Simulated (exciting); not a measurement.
## As K-edge absorption of LiAsF6, all-electron BSE

Aim: the As K absorption edge of LiAsF6 with the electron–hole interaction treated explicitly, and what each term of the kernel does.

Main program and level: exciting sodium; X-ray absorption, core-level Bethe-Salpeter equation, exchange and statically screened direct term, Tamm-Dancoff, all-electron LAPW+lo LDA.

## (1) Set-up

Symmetry: R-3, No. 148, trigonal system. The conventional cell has a = 4.886 Å, b = 4.886 Å, c = 12.972 Å, α = 90.00°, β = 90.00°, γ = 120.00°. Nearest to As lie 6 F at 1.74 Å. F has 1 As at 1.74 Å and 1 Li at 2.00 Å nearest. Nearest to Li lie 6 F at 2.00 Å. Farther neighbours and most contacts between anions are not listed.

Structure file:

```xyz
8
Lattice="2.4431 1.4106 4.3240 -2.4431 1.4106 4.3240 0.0000 -2.8211 4.3240" Properties=species:S:1:pos:R:3 pbc="T T T"
As    0.0000    0.0000    0.0000
F    -1.0280   -1.2653    7.6419
F     1.6097   -0.2576    7.6419
F    -0.5818    1.5229    7.6419
F    -1.6097    0.2576    5.3301
F     0.5818   -1.5229    5.3301
F     1.0280    1.2653    5.3301
Li    0.0000    0.0000    6.4860
```

Differences between curves are given as r.m.s. difference over r.m.s. height.

## (2) The self-consistent potential

The species files are the program's own, with muffin-tin radii set in the input.

input.xml

```
<input>
  <title>LiAsF6</title>
  <structure speciespath="." autormt="false" epslat="1.0e-5">
    <crystal>
      <basevect>4.6168755223 2.6655543256 8.1712307263</basevect>
      <basevect>-4.6168755223 2.6655543256 8.1712307263</basevect>
      <basevect>0.0000000000 -5.3311086512 8.1712307263</basevect>
    </crystal>
    <species speciesfile="As.xml" rmt="1.852">
      <atom coord="0.0000000000 0.0000000000 0.0000000000"/>
    </species>
    <species speciesfile="F.xml" rmt="1.342">
      <atom coord="0.2292294700 0.6499861600 0.8881043600"/>
      <atom coord="0.8881043600 0.2292294700 0.6499861600"/>
      <atom coord="0.6499861600 0.8881043600 0.2292294700"/>
      <atom coord="0.1118956400 0.7707705300 0.3500138400"/>
      <atom coord="0.3500138400 0.1118956400 0.7707705300"/>
      <atom coord="0.7707705300 0.3500138400 0.1118956400"/>
    </species>
    <species speciesfile="Li.xml" rmt="1.946">
      <atom coord="0.5000000000 0.5000000000 0.5000000000"/>
    </species>
  </structure>
  <groundstate do="fromscratch" xctype="LDA_PW" ngridk="3 3 3" rgkmax="6.5" gmaxvr="14" nempty="8" swidth="0.001" maxscl="100" epsengy="1e-5"/>
</input>
```

The run is started by

```bash
OMP_NUM_THREADS=1 mpirun -n 4 exciting
```

The program printed:

```text
EXCITING SODIUM started
********************************************************************************
* Ground-state run starting from atomic densities                              *
********************************************************************************
+ Starting initialization                                                      +
 Lattice vectors (cartesian) :
      4.6168755223      2.6655543256      8.1712307263
     -4.6168755223      2.6655543256      8.1712307263
      0.0000000000     -5.3311086512      8.1712307263
 Reciprocal lattice vectors (cartesian) :
      0.6804585999      0.3928629558      0.2563132988
     -0.6804585999      0.3928629558      0.2563132988
      0.0000000000     -0.7857259116      0.2563132988
 Unit cell volume                           :     603.3570999317
 Brillouin zone volume                      :       0.4111167557
 Species :    1 (As)
     parameters loaded from                 :    As.xml
     name                                   :    arsenic
     nuclear charge                         :     -33.00000000
     electronic charge                      :      33.00000000
     atomic mass                            :  136573.72190000
     muffin-tin radius                      :       1.85200000
     # of radial points in muffin-tin       :     350
     atomic positions (lattice) :
       1 :   0.00000000  0.00000000  0.00000000
 Species :    2 (F)
     parameters loaded from                 :    F.xml
     name                                   :    fluorine
     nuclear charge                         :      -9.00000000
     electronic charge                      :       9.00000000
     atomic mass                            :   34631.97043000
     muffin-tin radius                      :       1.34200000
     # of radial points in muffin-tin       :     250
     atomic positions (lattice) :
       1 :   0.22922947  0.64998616  0.88810436
       2 :   0.88810436  0.22922947  0.64998616
       3 :   0.64998616  0.88810436  0.22922947
       4 :   0.11189564  0.77077053  0.35001384
       5 :   0.35001384  0.11189564  0.77077053
       6 :   0.77077053  0.35001384  0.11189564
 Species :    3 (Li)
     parameters loaded from                 :    Li.xml
     name                                   :    lithium
     nuclear charge                         :      -3.00000000
     electronic charge                      :       3.00000000
     atomic mass                            :   12652.66897000
     muffin-tin radius                      :       1.94600000
     # of radial points in muffin-tin       :     250
     atomic positions (lattice) :
       1 :   0.50000000  0.50000000  0.50000000
 Total number of atoms per unit cell        :       8
 Spin treatment                             :    spin-unpolarised
 Number of Bravais lattice symmetries       :      12
 Number of crystal symmetries               :       6
 k-point grid                               :       3    3    3
 Total number of k-points                   :       6
 k-point set is reduced with crystal symmetries
 R^MT_min * |G+k|_max (rgkmax)              :       6.50000000
 Species with R^MT_min                      :       2 (F)
 Maximum |G+k| for APW functions            :       4.84351714
 Maximum |G| for potential and density      :      14.00000000
 G-vector grid sizes                        :      45    45    45
 Total number of G-vectors                  :   27961
 Maximum angular momentum used for
     APW functions                          :       8
     computing H and O matrix elements      :       8
     potential and density                  :       8
     inner part of muffin-tin               :       2
 Total nuclear charge                       :     -90.00000000
 Total electronic charge                    :      90.00000000
 Total core charge                          :      30.00000000
 Total valence charge                       :      60.00000000
 Number of empty states                     :       8
 Total number of valence states             :      39
 Maximum Hamiltonian size                   :    1229
 Maximum number of plane-waves              :    1183
 Total number of local-orbitals             :      46
 Exchange-correlation type                  :       3
     Perdew-Wang, Phys. Rev. B 45, 13244 (1992)
 Smearing scheme                            :    Gaussian
 Smearing width                             :       0.00100000
 Using multisecant Broyden potential mixing
+ Ending initialization                                                        +
********************************************************************************
* Groundstate module started                                                   *
********************************************************************************
 Output level for this task is set to normal
+ Self-consistent loop started                                                 +
 Density and potential initialised from atomic data
+ SCF iteration number :    1                                                  +
 Total energy                               :     -2857.64265641
 _______________________________________________________________
 Fermi energy                               :         0.01651706
 Kinetic energy                             :      2917.60820849
 Coulomb energy                             :     -5632.84657659
 Exchange energy                            :      -135.29582305
 Correlation energy                         :        -7.10846526
 DOS at Fermi energy (states/Ha/cell)       :         0.00000000
 Electron charges :
     core                                   :        30.00000000
     core leakage                           :         0.00423846
     valence                                :        60.00000000
     interstitial                           :        12.46825660
     charge in muffin-tin spheres :
                  atom     1    As          :        29.36950317
                  atom     2     F          :         7.65459529
                  atom     3     F          :         7.65459529
                  atom     4     F          :         7.65459529
                  atom     5     F          :         7.65459529
                  atom     6     F          :         7.65459529
                  atom     7     F          :         7.65459529
                  atom     8    Li          :         2.23466847
     total charge in muffin-tins            :        77.53174340
     total charge                           :        90.00000000
 Estimated fundamental gap                  :         0.27589662
        valence-band maximum at    1      0.0000  0.0000  0.0000
     conduction-band minimum at    1      0.0000  0.0000  0.0000
[... further iterations ...]
| Convergence targets achieved. Performing final SCF iteration                 +
 Total energy                               :     -2861.81928137
 _______________________________________________________________
 Fermi energy                               :         0.03492858
 Kinetic energy                             :      2909.62937965
 Coulomb energy                             :     -5629.78465989
 Exchange energy                            :      -134.58380288
 Correlation energy                         :        -7.08019824
 DOS at Fermi energy (states/Ha/cell)       :         0.00000000
 Electron charges :
     core                                   :        30.00000000
     core leakage                           :         0.00405026
     valence                                :        60.00000000
     interstitial                           :        13.25869719
     charge in muffin-tin spheres :
                  atom     1    As          :        29.82265894
                  atom     2     F          :         7.44563702
                  atom     3     F          :         7.44563702
                  atom     4     F          :         7.44563702
                  atom     5     F          :         7.44563702
                  atom     6     F          :         7.44563702
                  atom     7     F          :         7.44563702
                  atom     8    Li          :         2.24482173
     total charge in muffin-tins            :        76.74130281
     total charge                           :        90.00000000
 Estimated fundamental gap                  :         0.20501618
        valence-band maximum at    1      0.0000  0.0000  0.0000
     conduction-band minimum at    1      0.0000  0.0000  0.0000
+ Self-consistent loop stopped                                                 +
 STATE.OUT is written
********************************************************************************
* Groundstate module stopped                                                   *
********************************************************************************
 Total time spent (seconds)                 :       102.26
- CAUTION! Warnings have been written in file WARNING.OUT !                    -
| EXCITING SODIUM stopped                                                      =
```

Run time: 1.7 min. Hardware: 4 MPI ranks of Arm Neoverse V2, shared host.

The warnings file holds hints only, no warning.

The mesh shows a gap of 5.58 eV. Core levels (Dirac, from the valence top):

| atom | level | energy (eV) |
| --- | --- | --- |
| As | 2s1/2 | -1477.6 |
| As | 2p1/2 | -1320.9 |
| As | 2p3/2 | -1284.4 |
| As | 3s1/2 | -183.5 |
| As | 3p1/2 | -130.8 |
| As | 3p3/2 | -125.8 |
| F | 1s1/2 | -647.4 |

## (3) A richer basis for the empty states

Each species file gets more local orbitals, built from u and its energy derivative at 0.15 Ha and u at 0.9 Ha.

input.xml is that of step 2.

SPECIES.xml, added lines

```
<lo l="L">  <!-- L = 0, 1, 2 -->
  <wf matchingOrder="0" trialEnergy="0.1500" searchE="false"/>
  <wf matchingOrder="1" trialEnergy="0.1500" searchE="false"/>
  <wf matchingOrder="0" trialEnergy="0.9000" searchE="false"/>
</lo>
```

The run is started by

```bash
OMP_NUM_THREADS=1 mpirun -n 4 exciting
```

The program printed:

```text
EXCITING SODIUM started
********************************************************************************
* Ground-state run starting from atomic densities                              *
********************************************************************************
+ Starting initialization                                                      +
[... lattice and species ...]
 Spin treatment                             :    spin-unpolarised
 Number of Bravais lattice symmetries       :      12
[...]
+ Self-consistent loop stopped                                                 +
 STATE.OUT is written
********************************************************************************
* Groundstate module stopped                                                   *
********************************************************************************
 Total time spent (seconds)                 :       124.48
- CAUTION! Warnings have been written in file WARNING.OUT !                    -
| EXCITING SODIUM stopped                                                      =
[key lines of the parts left out:]
Total energy                               :     -2861.82365215
Fermi energy                               :         0.03584313
```

The job ended after 2.1 min (4 MPI ranks).

Against the first ground state the total energy moves by -15 meV an atom and the gap by 0.01 eV.

(Part 1 of 3 ends here.)

[Banner, clock and machine lines of the logs are left out without a mark of their own.]

[Logs are printed without paths, hosts, clocks, repeated set-up lines and the standing remarks that a program may print on its own settings, such as how far it seeks lower states.]

[Hosts, paths, dates, database ids (printed as entryN), source tags and the programs' standing remarks are cut or masked in the printed files.]
